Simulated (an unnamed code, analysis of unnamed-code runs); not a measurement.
# Preparing Al2O3 (R-3c) as a host crystal

Aim: the runs on the perfect crystal Al2O3 (R-3c) that a defect calculation needs first.

Method: plane-wave PAW DFT, r2SCAN; relaxation of the host's cell and atoms, in the first sound run; inputs show where later runs differ, in the unnamed code.

This is a report of a sequence of runs, with most program output left out.

**1. The structure**

It takes space group R-3c (No. 167, trigonal). The conventional cell has a = 4.774 Å, b = 4.774 Å, c = 13.014 Å, α = 90.00°, β = 90.00°, γ = 120.00°. Nearest to Al lie 6 O at 1.86 to 1.97 Å. Nearest to O lie 4 Al at 1.86 to 1.97 Å. Farther neighbours and most contacts between anions are not listed.

**2. Host cell relaxation**

Cell and atoms are relaxed together, until forces and stress fall under their thresholds.

Input file cell/input.yaml:

```yaml
crystal:
  lattice:
    - [2.3869655, 1.3781152, 4.3378588]
    - [-2.3869655, 1.3781152, 4.3378588]
    - [0.0, -2.7562303, 4.3378588]
  atoms:
    - { symbol: Al, position: [0.8520623, 0.8520623, 0.8520623] }
    - { symbol: Al, position: [0.3520623, 0.3520623, 0.3520623] }
    - { symbol: Al, position: [0.6479377, 0.6479377, 0.6479377] }
    - { symbol: Al, position: [0.1479377, 0.1479377, 0.1479377] }
    - { symbol: O, position: [0.5558543, 0.9441457, 0.25] }
    - { symbol: O, position: [0.75, 0.4441457, 0.0558543] }
    - { symbol: O, position: [0.25, 0.5558543, 0.9441457] }
    - { symbol: O, position: [0.9441457, 0.25, 0.5558543] }
    - { symbol: O, position: [0.4441457, 0.0558543, 0.75] }
    - { symbol: O, position: [0.0558543, 0.75, 0.4441457] }
basis:
  ecutwfc: 500
  xc_grid: 2
hamiltonian:
  xc: r2scan
kpoints:
  mp_grid: { grid: [7, 7, 7] }
scf:
  occupations: { method: fixed }
  max_iter: 100
relax:
  f_tol: 0.005
  max_steps: 60
  cell: {}
output:
  forces: true
  stress: true
checkpoint:
  write: "../cell.run"
  compress: false
  write_wavefunctions: false
  write_every: 100000
```

On the command line:

```bash
> dft run input.yaml --threads 4 --pin off --max-ram 14131MiB --backend cpu --events-out ev --progress --plain --runs-dir out
```

Run time: 16 s. Hardware: 4 threads of Arm Neoverse V1, shared host; peak memory 0.53 GiB.

Relaxation path:

```tsv
step	energy less that of the first step (eV)	largest force component (eV/Å)	pressure (GPa)	volume (Å³)
1	0.0000	0.0407	-1.94	85.62
2	-0.0033	0.0182	-1.12	85.34
3	-0.0049	0.0039	0.04	84.94
4	-0.0049	0.0027	0.01	84.95
5*	-0.0045	0.0027	0.01	84.95
```

Relaxation steps marked * repeat the geometry before them on a plane-wave basis chosen anew for their cell, so energy and pressure can jump there.

The run keeps the 12 symmetry operations that it works with, so distortions that break them were not tested.

```tsv
conventional cell, symmetrised	before	after	change
a (Å)	4.774	4.759	-0.3 %
b (Å)	4.774	4.759	-0.3 %
c (Å)	13.014	12.997	-0.1 %
volume (Å³/atom)	8.56	8.50	-0.8 %
```

Numbers from this step:

| Item | Value |
| --- | --- |
| pressure | 0.01329 GPa |

The relaxation ends with a largest force component of 0.0027 eV/Å and a pressure of 0.01 GPa.

**3. Primitive cell on a dense mesh**

A dense mesh gives the host's converged energy, against which the supercell's sampling is tested.

This step: plane-wave PAW DFT, r2SCAN; single point of the host's primitive cell on a dense mesh (unnamed code).

Input file dense/input.yaml:

```yaml
crystal:
  lattice:
    - [2.3792723006, 1.3736735199, 4.3321685854]
    - [-2.3792723006, 1.3736735199, 4.3321685854]
    - [0.0, -2.7473469899, 4.3321686012]
  atoms:
    - { symbol: Al, position: [0.8519033504, 0.8519033504, 0.8519033504] }
    - { symbol: Al, position: [0.3519033504, 0.3519033504, 0.3519033504] }
    - { symbol: Al, position: [0.6480966496, 0.6480966496, 0.6480966496] }
    - { symbol: Al, position: [0.1480966496, 0.1480966496, 0.1480966496] }
    - { symbol: O, position: [0.5563484014, 0.9436515986, 0.25] }
    - { symbol: O, position: [0.75, 0.4436515986, 0.0563484014] }
    - { symbol: O, position: [0.25, 0.5563484014, 0.9436515986] }
    - { symbol: O, position: [0.9436515986, 0.25, 0.5563484014] }
    - { symbol: O, position: [0.4436515986, 0.0563484014, 0.75] }
    - { symbol: O, position: [0.0563484014, 0.75, 0.4436515986] }
basis:
  ecutwfc: 500
  xc_grid: 2
hamiltonian:
  xc: r2scan
kpoints:
  mp_grid: { grid: [7, 7, 7] }
scf:
  occupations: { method: fermi_dirac, width: 0.01 }
  max_iter: 80
```

It took 4.7 s on 4 threads; peak memory 0.49 GiB.

**4. Self-consistent run**

This step: plane-wave PAW DFT, r2SCAN; single point of the defect-free supercell, a test of its k-points (unnamed code).

System of this step: Al2O3 (R-3c). The cell holds 80 atoms: 32 Al and 48 O. Cell: a = 10.260 Å, b = 10.260 Å, c = 10.260 Å, α = 55.3°, β = 55.3°, γ = 55.3°.

Input file pristine.sampling/input.yaml:

```yaml
crystal:
  lattice:
    - [4.7585446013, 2.7473470398, 8.6643371708]
    - [-4.7585446013, 2.7473470398, 8.6643371708]
    - [0.0, -5.4946939797, 8.6643372025]
  atoms:
    - { symbol: Al, position: [0.4259516752, 0.4259516752, 0.4259516752] }
    - { symbol: Al, position: [0.1759516752, 0.1759516752, 0.1759516752] }
    - { symbol: Al, position: [0.3240483248, 0.3240483248, 0.3240483248] }
    - { symbol: Al, position: [0.0740483248, 0.0740483248, 0.0740483248] }
    - { symbol: O, position: [0.2781742007, 0.4718257993, 0.125] }
    - { symbol: O, position: [0.375, 0.2218257993, 0.0281742007] }
    - { symbol: O, position: [0.125, 0.2781742007, 0.4718257993] }
    - { symbol: O, position: [0.4718257993, 0.125, 0.2781742007] }
[... 68 atom lines left out ...]
    - { symbol: O, position: [0.625, 0.7781742007, 0.9718257993] }
    - { symbol: O, position: [0.9718257993, 0.625, 0.7781742007] }
    - { symbol: O, position: [0.7218257993, 0.5281742007, 0.875] }
    - { symbol: O, position: [0.5281742007, 0.875, 0.7218257993] }
basis:
  ecutwfc: 500
  xc_grid: 2
hamiltonian:
  xc: r2scan
kpoints:
  mp_grid: { grid: [1, 1, 1] }
scf:
  occupations: { method: fermi_dirac, width: 0.01 }
  max_iter: 80
```

The job ended after 7.3 s (4 threads; peak memory 1.2 GiB; 28 s of CPU time).

This step gave:

```yaml
energy_over_dense_mesh: 0.004791 eV/atom
```

**5. Defect free supercell relaxed from its symmetric sites**

This cell, the one that will hold the defects, is built from the relaxed host. Its coarser k-points can move the atoms a little, so it is relaxed from the symmetric sites, as the reference for the test of stability.

This step: plane-wave PAW DFT, r2SCAN; relaxation of the defect-free supercell from its symmetric sites (unnamed code).

pristine.symmetric/input.yaml, as its differences from pristine.sampling/input.yaml of step 4:

```diff
@@ -96 +96,12 @@
   max_iter: 80
+output:
+  forces: true
+relax:
+  f_tol: 0.01
+  max_steps: 60
+  escape_saddle: false
+checkpoint:
+  write: "../pristine.symmetric.run"
+  compress: false
+  write_wavefunctions: false
+  write_every: 100000
```

Wall time 24 s (4 threads); peak memory 1.2 GiB.

No atom moved by 0.005 Å in the relaxation.

**6. Defect free supercell relaxed from displaced atoms**

This step: plane-wave PAW DFT, r2SCAN; relaxation of the defect-free supercell from random displacements, a test of the host's stability (unnamed code).

pristine.rattled/input.yaml, as its differences from pristine.symmetric/input.yaml of step 5:

```diff
@@ -100,6 +100,6 @@
   f_tol: 0.01
-  max_steps: 60
-  escape_saddle: false
+  max_steps: 120
+  random_displacement: { amplitude: 0.08, seed: 8902 }
 checkpoint:
-  write: "../pristine.symmetric.run"
+  write: "../pristine.rattled.run"
   compress: false
```

It took 40 s on 4 threads; peak memory 1.2 GiB.

The steps of the relaxation:

```tsv
step	energy less that of the first step (eV)	largest force component (eV/Å)
1	0.0000	3.4505
2	-3.2722	1.5128
3	-4.9404	0.0137
4	-4.9404	0.0137
5	-4.9406	0.0005
```

The relaxation ends 62 meV an atom lower than the displaced start, with a largest force component of 4.7e-4 eV/Å.

**7. Outcome**

| Item | Value |
| --- | --- |
| primitive cell vectors, lengths | 5.130, 5.130, 5.130 Å |
| supercell relaxed in its symmetry less the displaced and relaxed one | 0.000 eV |
| energy an atom at the zone centre alone less that on the dense mesh | 0.005 eV |

What this shows: Step 2: The cell shrank by 0.8 % in volume. Step 6: The energy fell by 4.941 eV from the randomly displaced start; the atoms end within 0.005 Å of the sites as typed, once the mean shift is taken out. The displaced cell ends within 0.01 eV of the symmetric one relaxed in its symmetry, so no lower structure shows in this supercell. All at zero temperature.

[Logs are printed without paths, hosts, clocks, repeated set-up lines and the standing remarks that a program may print on its own settings, such as how far it seeks lower states.]

[Hosts, paths, dates, database ids (printed as entryN), source tags and the programs' standing remarks are cut or masked in the printed files.]

[Runs of the host that timed out are not shown.]

[For some hosts the program warned that the k-mesh of the response run may be too coarse for force constants and the static dielectric constant; such warnings are not always shown.]
